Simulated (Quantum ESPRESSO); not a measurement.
Entries from a set of simulations; values are calculated unless marked as measured.

## InP (F-43m): zone-centre phonons

The structure is cubic, space group F-43m (No. 216). Conventional cell: a = 5.823 Å, b = 5.823 Å, c = 5.823 Å, α = 90.00°, β = 90.00°, γ = 90.00°. Nearest to In lie 4 P at 2.52 Å. Nearest to P lie 4 In at 2.52 Å. Farther neighbours are not listed.

```
CELL_PARAMETERS angstrom
-2.91138 0.00000 2.91138
0.00000 2.91138 2.91138
-2.91138 2.91138 0.00000
ATOMIC_POSITIONS crystal
In 0.00000 0.00000 0.00000
P 0.25000 0.25000 0.25000
```

```yaml
method: DFT LDA, scalar-relativistic, plane waves, PseudoDojo norm-conserving pseudopotentials
program: Quantum ESPRESSO 7.5
settings_of_one_run: cutoff 77 Ry, 8×8×8 k-mesh, fixed occupations, response threshold 1.00e-18, field response on, q point (0, 0, 0)
notes: The database entry behind the starting cell differs from later determinations by our own check (0.1 to 0.3 % short, probably kX units). These are harmonic frequencies at zero temperature: anharmonic shifts and linewidths and thermal expansion are left out.
space_group_after_relaxation: F-43m
volume_per_atom: 24.7 Å³
gap_on_the_k_mesh: 1.16 eV
highest_optical_zone_centre_mode_no_lo_to_term: 304.1 cm⁻¹
highest_mode_moved_by_the_lo_to_term: 337.6 cm⁻¹
mean_high_frequency_dielectric_constant: 11.5
largest_born_charge_in_size_third_of_the_trace: 2.46 e
mean_static_dielectric_constant: 14.2
imaginary_optical_modes_at_the_zone_centre_no_q_mesh_in_this_session: none
```

At the LDA level the optical modes of InP (F-43m) at the zone centre (no LO-TO term) lie at 304 cm⁻¹. Along the directions run, the highest mode that the macroscopic field moves lies at 338 cm⁻¹.

Wall times in the study that this comes from, which may hold more runs than are used here (LDA, InP, 2 atoms), on shared hosts:

| program | run | k-mesh | cutoff | hardware | runs | wall time |
| --- | --- | --- | --- | --- | --- | --- |
| Quantum ESPRESSO's pw.x | SCF | 6×6×6 | 77 Ry | 4 MPI ranks of Arm Neoverse V1 | 1 | 5.9 s |
| Quantum ESPRESSO's pw.x | cell relaxation | 8×8×8 | 92 Ry | 4 MPI ranks of Arm Neoverse V1 | 1 | 80 s |
| Quantum ESPRESSO's pw.x | SCF | 8×8×8 | 77 Ry | 4 MPI ranks of Arm Neoverse V1 | 5 | 16 to 18 s each |
| Quantum ESPRESSO's ph.x | phonons by linear response | 8×8×8 | 77 Ry | 4 MPI ranks of Arm Neoverse V1 | 5 | 6.3 to 6.7 min each |
| Quantum ESPRESSO's dynmat.x | zone-centre modes, IR and Raman | 8×8×8 | 77 Ry | 1 thread of Arm Neoverse V1 | 2 | 0.45 to 0.46 s each |

Each time is that of one step. Some steps read the files of earlier runs, which need not all be listed here.

[Host names and launcher messages were left out of these logs when they were recorded.]

[Logs are printed without paths, hosts, clocks, repeated set-up lines and the standing remarks that a program may print on its own settings, such as how far it seeks lower states.]

[Hosts, paths, dates, database ids (printed as entryN), source tags and the programs' standing remarks are cut or masked in the printed files.]
